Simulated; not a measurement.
## ZrO2 (Fm-3m): how ε∞ follows the gap

The empty bands of ZrO2 (Fm-3m) are shifted up rigidly by Δ, and ε∞ is computed for each shift.

Symmetry: Fm-3m, No. 225, cubic system. The conventional cell has a = 5.070 Å, b = 5.070 Å, c = 5.070 Å, α = 90.00°, β = 90.00°, γ = 90.00°. Around Zr on site a lie 8 O at 2.20 Å. O on site c has 4 Zr at 2.20 Å as nearest neighbours.

Method: PBE, independent particles, k-mesh 8×8×8 with interpolation inside its cells, Gaussian parameter 0.1 eV.

Launch of the response step: `dft run input.yaml --threads 4 --pin off --max-ram 8192MiB --backend cpu --events-out ev --progress --plain --runs-dir out`. The series took 18 s in all, on 4 threads of Intel(R) Xeon(R) Platinum 8375C CPU @ 2.90GHz (Ice Lake), on a shared host.

| Δ (eV) | ε∞ |
| --- | --- |
| 0.00 | ? |
| 0.40 | 5.668 |
| 0.80 | 5.459 |
| 1.20 | 5.270 |
| 1.60 | 5.099 |
| 2.00 | 4.942 |

With one effective transition at E₀ and fixed dipole strength, ε∞ − 1 = A/(E₀ + Δ), so 1/(ε∞ − 1) is linear in Δ.

Working, on the rows shown:

| x = Δ (eV) | y = 1/(ε∞ − 1) |
| --- | --- |
| 0.4 | 0.214225 |
| 0.8 | 0.224266 |
| 1.2 | 0.234192 |
| 1.6 | 0.243962 |
| 2 | 0.253678 |

Means: x̄ = 1.2, ȳ = 0.23406. Σ(x − x̄)(y − ȳ) = 0.03944, Σ(x − x̄)² = 1.6. Slope = 0.03944 / 1.6 = 0.02465; intercept = ȳ − slope · x̄ = 0.20448. Turned back into ε∞, the line misses the rows shown by at most 0.0026.

Q: Fill in the last column of the withheld row.

A: At x = 0 the line gives y = 0.20448, that is 5.890. The run gave 5.902, so the extrapolation is off by 0.012, 1.2 % of the range in the table.

Refitted with all rows, the slope is 0.02482 and the intercept 0.20423. These give E₀ = intercept/slope = 8.2 eV, far above the least direct gap of 3.84 eV: most of the screening comes from transitions well over the edge. Over the first step ε∞ falls by 10 % per eV. The cell comes from an older database entry, whose edges can be off by a per cent or so. Excitons are left out and so are local fields; PBE gaps are as a rule too small. Spin-orbit coupling is left out.
